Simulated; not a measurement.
**The self-interstitial Mg_i (4-fold void) in MgH2 (P4_2/mnm) at charge +2**

How does the lattice of MgH2 (P4_2/mnm) respond to Mg_i (4-fold void) at charge +2, and which states lie at the filling edge? The model is a cell of 72 host atoms with 1 Mg put in.

Program: an electronic-structure code. Level of theory: plane-wave PAW DFT, PBEsol and r2SCAN; relaxation and single points of a defect supercell at fixed charge in a uniform background. Results are calculated unless marked as measured.

Report form: the programs' logs are mostly left out.

## (1) Starting point

The cell holds 73 atoms: 25 Mg and 48 H. Its edges and angles: a = 8.954 Å, b = 8.954 Å, c = 9.023 Å, α = 90.0°, β = 90.0°, γ = 90.0°. It derives from MgH2 (space group P4_2/mnm). Nearest the centre at fractional (0.250, 0.000, 0.750): Mg73 at 0.00 Å, H33 at 1.79 Å, H36 at 1.79 Å, H16 at 1.79 Å, H17 at 1.79 Å, Mg14 at 2.36 Å, Mg31 at 2.36 Å, Mg50 at 2.36 Å. The cell carries charge +2.

The host's dielectric constants go in as inputs: (4.16, 4.16, 4.21) for the electrons alone, (11.89, 11.89, 8.50) with the ions, from a response run on this crystal (DFPT, PBEsol) at that run's own cell.

The cell's shortest repeat is 9.0 Å.

## (2) Relaxing the atoms, PBEsol

Each atom starts 0.05 Å or so off its site in a random direction: a symmetric start keeps its symmetry, and would miss off-centre moves and Jahn–Teller distortions. Forces are taken at one point at (¼, ¼, ¼). The cell holds 2 electrons fewer than the neutral one, with a uniform background that keeps it neutral on the whole.

Contents of qp2.relax/input.yaml:

```yaml
crystal:
  lattice:
    - [8.95437031, 0.0, 0.0]
    - [0.0, 8.95437031, 0.0]
    - [0.0, 0.0, 9.0232221]
  atoms:
    - { symbol: Mg, position: [0.25, 0.25, 0.16666667] }
    - { symbol: Mg, position: [0.0, 0.0, 0.0] }
    - { symbol: H, position: [0.34777188, 0.34777188, 0.0] }
    - { symbol: H, position: [0.40222812, 0.09777188, 0.16666667] }
    - { symbol: H, position: [0.15222812, 0.15222812, 0.0] }
    - { symbol: H, position: [0.09777188, 0.40222812, 0.16666667] }
    - { symbol: Mg, position: [0.25, 0.25, 0.5] }
    - { symbol: Mg, position: [0.0, 0.0, 0.33333333] }
    - { symbol: H, position: [0.34777188, 0.34777188, 0.33333333] }
    - { symbol: H, position: [0.40222812, 0.09777188, 0.5] }
    - { symbol: H, position: [0.15222812, 0.15222812, 0.33333333] }
    - { symbol: H, position: [0.09777188, 0.40222812, 0.5] }
    - { symbol: Mg, position: [0.25, 0.25, 0.83333333] }
    - { symbol: Mg, position: [0.0, 0.0, 0.66666667] }
    - { symbol: H, position: [0.34777188, 0.34777188, 0.66666667] }
    - { symbol: H, position: [0.40222812, 0.09777188, 0.83333333] }
    - { symbol: H, position: [0.15222812, 0.15222812, 0.66666667] }
    - { symbol: H, position: [0.09777188, 0.40222812, 0.83333333] }
    - { symbol: Mg, position: [0.25, 0.75, 0.16666667] }
    - { symbol: Mg, position: [0.0, 0.5, 0.0] }
    - { symbol: H, position: [0.34777188, 0.84777188, 0.0] }
    - { symbol: H, position: [0.40222812, 0.59777188, 0.16666667] }
    - { symbol: H, position: [0.15222812, 0.65222812, 0.0] }
    - { symbol: H, position: [0.09777188, 0.90222812, 0.16666667] }
    - { symbol: Mg, position: [0.25, 0.75, 0.5] }
    - { symbol: Mg, position: [0.0, 0.5, 0.33333333] }
    - { symbol: H, position: [0.34777188, 0.84777188, 0.33333333] }
    - { symbol: H, position: [0.40222812, 0.59777188, 0.5] }
    - { symbol: H, position: [0.15222812, 0.65222812, 0.33333333] }
    - { symbol: H, position: [0.09777188, 0.90222812, 0.5] }
    - { symbol: Mg, position: [0.25, 0.75, 0.83333333] }
    - { symbol: Mg, position: [0.0, 0.5, 0.66666667] }
    - { symbol: H, position: [0.34777188, 0.84777188, 0.66666667] }
    - { symbol: H, position: [0.40222812, 0.59777188, 0.83333333] }
    - { symbol: H, position: [0.15222812, 0.65222812, 0.66666667] }
    - { symbol: H, position: [0.09777188, 0.90222812, 0.83333333] }
    - { symbol: Mg, position: [0.75, 0.25, 0.16666667] }
    - { symbol: Mg, position: [0.5, 0.0, 0.0] }
    - { symbol: H, position: [0.84777188, 0.34777188, 0.0] }
    - { symbol: H, position: [0.90222812, 0.09777188, 0.16666667] }
    - { symbol: H, position: [0.65222812, 0.15222812, 0.0] }
    - { symbol: H, position: [0.59777188, 0.40222812, 0.16666667] }
    - { symbol: Mg, position: [0.75, 0.25, 0.5] }
    - { symbol: Mg, position: [0.5, 0.0, 0.33333333] }
    - { symbol: H, position: [0.84777188, 0.34777188, 0.33333333] }
    - { symbol: H, position: [0.90222812, 0.09777188, 0.5] }
    - { symbol: H, position: [0.65222812, 0.15222812, 0.33333333] }
    - { symbol: H, position: [0.59777188, 0.40222812, 0.5] }
    - { symbol: Mg, position: [0.75, 0.25, 0.83333333] }
    - { symbol: Mg, position: [0.5, 0.0, 0.66666667] }
    - { symbol: H, position: [0.84777188, 0.34777188, 0.66666667] }
    - { symbol: H, position: [0.90222812, 0.09777188, 0.83333333] }
    - { symbol: H, position: [0.65222812, 0.15222812, 0.66666667] }
    - { symbol: H, position: [0.59777188, 0.40222812, 0.83333333] }
    - { symbol: Mg, position: [0.75, 0.75, 0.16666667] }
    - { symbol: Mg, position: [0.5, 0.5, 0.0] }
    - { symbol: H, position: [0.84777188, 0.84777188, 0.0] }
    - { symbol: H, position: [0.90222812, 0.59777188, 0.16666667] }
    - { symbol: H, position: [0.65222812, 0.65222812, 0.0] }
    - { symbol: H, position: [0.59777188, 0.90222812, 0.16666667] }
    - { symbol: Mg, position: [0.75, 0.75, 0.5] }
    - { symbol: Mg, position: [0.5, 0.5, 0.33333333] }
    - { symbol: H, position: [0.84777188, 0.84777188, 0.33333333] }
    - { symbol: H, position: [0.90222812, 0.59777188, 0.5] }
    - { symbol: H, position: [0.65222812, 0.65222812, 0.33333333] }
    - { symbol: H, position: [0.59777188, 0.90222812, 0.5] }
    - { symbol: Mg, position: [0.75, 0.75, 0.83333333] }
    - { symbol: Mg, position: [0.5, 0.5, 0.66666667] }
    - { symbol: H, position: [0.84777188, 0.84777188, 0.66666667] }
    - { symbol: H, position: [0.90222812, 0.59777188, 0.83333333] }
    - { symbol: H, position: [0.65222812, 0.65222812, 0.66666667] }
    - { symbol: H, position: [0.59777188, 0.90222812, 0.83333333] }
    - { symbol: Mg, position: [0.25, 0.0, 0.75] }
  host:
    repeats: [2, 2, 3]
    atoms:
      - { symbol: Mg, position: [0.5, 0.5, 0.5] }
      - { symbol: Mg, position: [0.0, 0.0, 0.0] }
      - { symbol: H, position: [0.69554375, 0.69554375, 0.0] }
      - { symbol: H, position: [0.80445625, 0.19554375, 0.5] }
      - { symbol: H, position: [0.30445625, 0.30445625, 0.0] }
      - { symbol: H, position: [0.19554375, 0.80445625, 0.5] }
total_charge: 2
basis:
  ecutwfc: 420
  xc_grid: 2
hamiltonian:
  xc: pbesol
kpoints:
  mp_grid: { grid: [1, 1, 1], shift: [0.25, 0.25, 0.25] }
scf:
  occupations: { method: fixed }
  max_iter: 60
output:
  forces: true
  charged_corrections:
    epsilon: [4.16, 4.16, 4.21]
    static_epsilon: [11.89, 11.89, 8.5]
    defect_position: [0.25, 0.0, 0.75]
relax:
  f_tol: 0.02
  max_steps: 80
  random_displacement: { amplitude: 0.05, seed: 7798 }
checkpoint:
  write: "../qp2.relax.run"
  compress: false
  write_wavefunctions: true
  write_every: 100000
```

The run is started by

```bash
$ dft run input.yaml --threads 4 --pin off --max-ram 7536MiB --backend cpu --events-out ev --progress --plain --runs-dir out
```

Run time: 19 s. Hardware: 4 threads of Intel Xeon 6975P-C (Granite Rapids), shared host; peak memory 1.2 GiB.

The steps of the relaxation:

| step | energy less that of the first step (eV) | largest force component (eV/Å) |
| --- | --- | --- |
| 1 | 0.0000 | 4.3618 |
| 2 | -2.9672 | 1.7463 |
| 3 | -3.9610 | 0.4460 |
| 4 | -4.0929 | 0.1865 |
| 5 | -4.1572 | 0.1589 |
| 6 | -4.2185 | 0.0508 |
| 7 | -4.2336 | 0.0151 |
| 8 | -4.2329 | 0.0300 |
| 9 | -4.2342 | 0.0074 |

Relaxation step 8 was tried and not accepted.

The atoms that moved most (Å, from the sites as typed, ahead of the random displacement, the mean shift of all atoms taken out):

| atom | dx | dy | dz | length |
| --- | --- | --- | --- | --- |
| Mg73 | 0.000 | 0.000 | -0.738 | 0.738 |
| Mg14 | -0.495 | 0.176 | 0.009 | 0.525 |
| Mg50 | 0.495 | -0.176 | 0.010 | 0.525 |
| H30 | 0.086 | 0.099 | 0.234 | 0.268 |
| H10 | -0.088 | -0.097 | 0.233 | 0.268 |
| Mg13 | 0.046 | 0.237 | 0.068 | 0.251 |
| Mg31 | -0.045 | -0.237 | 0.066 | 0.250 |
| H36 | 0.084 | 0.091 | -0.213 | 0.247 |

The largest force component ends at 0.0074 eV/Å, within the tolerance of 0.02 eV/Å. The energy fell by 4.23 eV, counted from the randomly displaced start.

Neighbours of Mg73 at the end:

| atom | distance (Å) |
| --- | --- |
| H17 | 1.851 |
| H33 | 1.851 |
| H36 | 1.970 |
| H16 | 1.970 |
| H10 | 1.971 |
| H30 | 1.971 |
| Mg50 | 2.739 |
| Mg14 | 2.739 |

## (3) Levels and charges at this geometry

Defect states can disperse in a cell of this size, so the energy is taken again at a 2×2×2 shifted mesh, on the relaxed structure. This run also reports how far each state near the gap is spread.

The sampling is now a 2×2×2 shifted mesh.

Contents of qp2.point/input.yaml:

```yaml
crystal:
  checkpoint: "../qp2.relax.run"
  host: checkpoint
total_charge: 2
basis:
  ecutwfc: 420
  xc_grid: 2
hamiltonian:
  xc: pbesol
kpoints:
  mp_grid: { grid: [2, 2, 2], shift: [0.5, 0.5, 0.5] }
scf:
  occupations: { method: fermi_dirac, width: 0.01 }
  max_iter: 60
output:
  forces: true
  eigenvalues: true
  charged_corrections:
    epsilon: [4.16, 4.16, 4.21]
    static_epsilon: [11.89, 11.89, 8.5]
    defect_position: [0.25, 0.0, 0.75]
  eigenstates: { localisation: true }
  populations: true
checkpoint:
  read: "../qp2.relax.run"
  write: "../qp2.point.run"
  compress: false
  write_wavefunctions: false
  write_every: 100000
```

The job ended after 15 s (4 threads; peak memory 2.9 GiB).

Under PBEsol at a 2×2×2 shifted mesh the largest force component on this structure is 0.01 eV/Å.

From eigenstates.tsv, first k-point; energies on the run's zero. The participation number counts the atoms that a state is spread over, of 73; bands count from 0.

| spin | band | energy (eV) | occupation | participation | largest share on | share |
| --- | --- | --- | --- | --- | --- | --- |
| both | 142 | 1.820 | 2.00 | 39.7 | H12 | 0.06 |
| both | 143 | 1.839 | 2.00 | 32.1 | H18 | 0.06 |
| both | 144 | 1.949 | 2.00 | 39.6 | H65 | 0.05 |
| both | 145 | 1.975 | 2.00 | 30.0 | H40 | 0.07 |
| both | 146 | 2.041 | 2.00 | 26.7 | H4 | 0.08 |
| both | 147 | 2.235 | 2.00 | 42.8 | H58 | 0.04 |
| both | 148 | 5.871 | 0.00 | 67.8 | Mg13 | 0.02 |
| both | 149 | 6.455 | 0.00 | 41.1 | H10 | 0.05 |
| both | 150 | 6.534 | 0.00 | 51.3 | H10 | 0.03 |
| both | 151 | 6.584 | 0.00 | 63.3 | H17 | 0.03 |
| both | 152 | 6.734 | 0.00 | 58.5 | H53 | 0.03 |

Under PBEsol at the first k-point of a 2×2×2 shifted mesh, the highest filled state is spread over 43 of 73 atoms, and the lowest empty one, 3.64 eV above it, is spread over 68 of 73 atoms.

Valence electrons by atom (Löwdin), nearest atoms first, with the excess over far atoms of the same element, which can also hold differences between inequivalent host sites (the log counts sites from 0):

| atom | distance from the centre (Å) | electrons | excess |
| --- | --- | --- | --- |
| Mg73 | 0.74 | 8.652 | 0.100 |
| H36 | 1.59 | 1.654 | -0.012 |
| H16 | 1.60 | 1.654 | -0.012 |
| H17 | 1.99 | 1.640 | -0.027 |
| H33 | 1.99 | 1.640 | -0.027 |
| H30 | 2.51 | 1.655 | -0.012 |
| H10 | 2.52 | 1.655 | -0.012 |
| Mg31 | 2.61 | 8.573 | 0.021 |

## (4) Single point on the relaxed structure, r2SCAN

r2SCAN on the same structure is run to see how far the result rests on the functional, though not on the errors that semilocal functionals share; the sampling changes too, to one point at (¼, ¼, ¼), so differences hold both changes.

The sampling is now one point at (¼, ¼, ¼).

Contents of qp2.r2scan/input.yaml:

```yaml
crystal:
  checkpoint: "../qp2.relax.run"
  host: checkpoint
total_charge: 2
basis:
  ecutwfc: 500
  xc_grid: 2
hamiltonian:
  xc: r2scan
kpoints:
  mp_grid: { grid: [1, 1, 1], shift: [0.25, 0.25, 0.25] }
scf:
  occupations: { method: fermi_dirac, width: 0.01 }
  max_iter: 60
output:
  forces: true
  eigenvalues: true
  charged_corrections:
    epsilon: [4.16, 4.16, 4.21]
    static_epsilon: [11.89, 11.89, 8.5]
    defect_position: [0.25, 0.0, 0.75]
checkpoint:
  write: "../qp2.r2scan.run"
  compress: false
  write_wavefunctions: false
  write_every: 100000
```

Elapsed: 6.2 s, on 4 threads; peak memory 1.5 GiB.

Under r2SCAN at one point at (¼, ¼, ¼) the largest force component on this structure is 0.10 eV/Å, so it isn't at rest in these settings. Filled and empty levels lie 4.47 eV apart, against 3.64 eV under PBEsol at the same k-points.

From the caveats of place-levels on the PBEsol run of this state at a 2×2×2 shifted mesh, each cut to its opening words:

- charge +2: how wide its charge is, is not read beside other atoms or cores, and a band state would take no correction
- charge +2: its displacements don't fall off away from the defect: farther atoms stand 0.075 Å off the host's places

## (5) What came out

```
charge                                                                 : +2
total moment                                                           : none, the run has no spin polarisation
energy gained in the first finished relaxation of this state as set up : 4.23 eV, from the start as set up
largest displacement from the places given at the start (PBEsol)       : 0.74 Å
neighbours of Mg73 (PBEsol)                                            : H 1.85, H 1.85, H 1.97, H 1.97, H 1.97, H 1.97 Å
highest filled state at the first k-point                              : spread over 43 of 73 atoms
lowest empty state at the first k-point                                : 3.64 eV above it, spread over 68 of 73 atoms
```

What this shows: At charge +2 the cell relaxes by 4.23 eV from its start (a figure that depends in part on that start) in its first finished relaxation; after the last one (PBEsol) atoms stand up to 0.74 Å from the places given at the start; at the first k-point the highest filled state is spread over 43 of 73 atoms and the lowest empty one lies 3.64 eV above it. place-levels (PBEsol) holds charge +2 at 0 μB, and puts (+2/+1) at 3.04 eV above the valence top, with a gap of 3.47 eV. The energy fell by 4.234 eV from the randomly displaced start; against the sites as typed, Mg73 ends farthest off, by 0.74 Å, once the mean shift is taken out. Mg73 ends 0.74 Å from where it was put, so the defect's name tells the start alone. Against a neutral run at the same places, place-levels reads the difference in charge as wide (3.42 Å where it is widest against the cell, wide from 1.56 Å); the carrier so read can be that of either run. Limits: the images are only 9.0 Å apart; PBEsol makes the gap too small and tends to spread out bound carriers.

[Logs are printed without paths, hosts, clocks, repeated set-up lines and the standing remarks that a program may print on its own settings, such as how far it seeks lower states.]

[Hosts, paths, dates, database ids (printed as entryN), source tags and the programs' standing remarks are cut or masked in the printed files.]

[A defect's name tells the site on which it was built; relaxed atoms can leave that site.]

[For some hosts the program warned that the k-mesh of the response run may be too coarse for force constants and the static dielectric constant; such warnings are not shown here.]
